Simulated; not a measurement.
CdSe (F-43m): least direct gap against volume

The cell of CdSe (F-43m) is scaled evenly and the response computed anew at each volume, on one mesh.

It takes space group F-43m (No. 216, cubic). Conventional cell: a = 6.141 Å, b = 6.141 Å, c = 6.141 Å, α = 90.00°, β = 90.00°, γ = 90.00°. Cd on site a is surrounded by 4 Se at 2.66 Å. Se on site d is surrounded by 4 Cd at 2.66 Å.

Method: PBE, independent particles, k-mesh 6×6×6 with interpolation inside its cells, Gaussian parameter 0.1 eV.

Launch of the response step: `dft run input.yaml --threads 4 --pin off --max-ram 8192MiB --backend cpu --events-out ev --progress --plain --runs-dir out`. The series took 2.3 min in all, on 4 threads of Intel(R) Xeon(R) Processor @ 2.50GHz (Skylake/Cascade Lake), on a shared host.

| V/V₀ | V (Å³, primitive cell) | least direct gap (eV) |
| --- | --- | --- |
| 0.94 | 54.41 | 0.6763 |
| 0.96 | 55.57 | 0.6335 |
| 0.98 | 56.73 | 0.5913 |
| 1.00 | 57.88 | 0.5497 |
| 1.02 | 59.04 | ? |
| 1.04 | 60.20 | 0.4687 |
| 1.06 | 61.36 | 0.4294 |

For small changes the quantity should be close to linear in ln V.

Working, on the rows shown:

| x = ln(V/V₀) | y = least direct gap |
| --- | --- |
| -0.0618754 | 0.6763 |
| -0.040822 | 0.6335 |
| -0.0202027 | 0.5913 |
| 0 | 0.5497 |
| 0.0392207 | 0.4687 |
| 0.0582689 | 0.4294 |

Means: x̄ = -0.0042351, ȳ = 0.55815. Σ(x − x̄)(y − ȳ) = -0.02207, Σ(x − x̄)² = 0.01073. Slope = -0.02207 / 0.01073 = -2.057; intercept = ȳ − slope · x̄ = 0.54944. The line misses the rows shown by at most 0.0004 eV.

What does the fit predict for the withheld row, and how well does it do?

At x = 0.019803 the line gives y = 0.50871 eV. The run gave 0.5089 eV, so the interpolation is off by 0.00019 eV, 0.1 % of the range in the table.

Between the rows on either side of x = 0 the slope is (0.5089 − 0.5913) / (0.019803 − (-0.020203)) = -2.06. That is a volume deformation potential of -2.1 eV: the least direct gap on this mesh widens by 21 meV for each per cent of compression. PBE gaps are as a rule too small. Spin-orbit coupling is left out.
